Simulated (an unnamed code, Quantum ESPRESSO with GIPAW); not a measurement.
# Working through the 13C shielding tensor of KCSN

A GIPAW calculation (PBEsol, plane-wave PAW, Quantum ESPRESSO with GIPAW in a patched development version; no macroscopic shape term) gives this shielding tensor, in ppm and Cartesian axes, for one C site of KCSN (atom 13; CNS; site symmetry m):

```
     68.64     -180.39        0.00
   -180.87       88.19        0.00
      0.00        0.00     -106.75
```

The cell is the Pbcm form of a database entry, atoms relaxed, static and at 0 K.

Reference lines, from the same functional and files: 13C: δ = (162.2 − σ), zero at TMS, fitted to 6 measured values, from C, KHCO3, Li2CO3, MgCO3, Na2CO3 and SiC, with a scatter of 0.77 ppm r.m.s., on σ without the shape term. Kinds of site that fitted badly were split off after the misses were seen, so the scatter is that of the points kept.

**Task.** Find the isotropic shielding, the principal values, span and skew, and the reduced anisotropy and asymmetry, and turn them into shifts.

1. The isotropic value is a third of the trace: (68.64 + 88.19 − 106.75) / 3 = 16.7 ppm.

2. Line positions depend to first order on the symmetric part alone, (σ + σᵀ)/2. The antisymmetric part, at most 0.2 ppm here, drops out. Less the isotropic value, the symmetric part is

```
     51.95     -180.63        0.00
   -180.63       71.50        0.00
      0.00        0.00     -123.44
```

3. For this traceless matrix D, let p = tr(D²)/6 = 14717 and q = det(D)/2 = 1784570. With φ = arccos(q / p^(3/2)) / 3 = 0.58°, the eigenvalues are 2√p cos(φ + 120°·m): 242.6, -119.2 and -123.4. So σ11 = -106.8, σ22 = -102.5 and σ33 = 259.3 ppm.

4. Span Ω = σ33 − σ11 = 366.1 ppm. Skew κ = 3(σ_iso − σ22)/Ω = 0.98.

5. In the Haeberlen order, zz is the value farthest from σ_iso (259.3), yy the nearest (-102.5). The reduced anisotropy is σ_zz − σ_iso = 242.6 ppm and η = (σ_yy − σ_xx)/(σ_zz − σ_iso) = 0.02.

6. On the shift scale δ = (162.2 − σ): δ_iso = 145.5 ppm, δ11 = 269.0, δ22 = 264.7, δ33 = -97.1 ppm. From the shielding alone, a static powder pattern of a rigid site has its edges at δ11 and δ33 and its peak at δ22. The line's scatter, 0.77 ppm, is the least error to expect on δ_iso.

Measured cost of this study's runs, whether or not they are used above (PBEsol, KCSN, 16 atoms, k-mesh 3×3×3, cutoff 55 Ry), all on 4 MPI ranks of Arm Neoverse V2, shared host:

| program | run | wall time |
| --- | --- | --- |
| Quantum ESPRESSO's pw.x | SCF | 92 s |
| Quantum ESPRESSO's gipaw.x | NMR shieldings | 14 min |

Each time is that of one step. Some steps read the files of earlier runs, which need not all be listed here.

[Banner, clock, file and message-heading lines were taken out of the pw.x and gipaw.x logs.]

[Logs are printed without paths, hosts, clocks, repeated set-up lines and the standing remarks that a program may print on its own settings, such as how far it seeks lower states.]

[Hosts, paths, dates, database ids (printed as entryN), source tags and the programs' standing remarks are cut or masked in the printed files.]

[This study's Quantum ESPRESSO runs used a patched development version (8.0dev).]
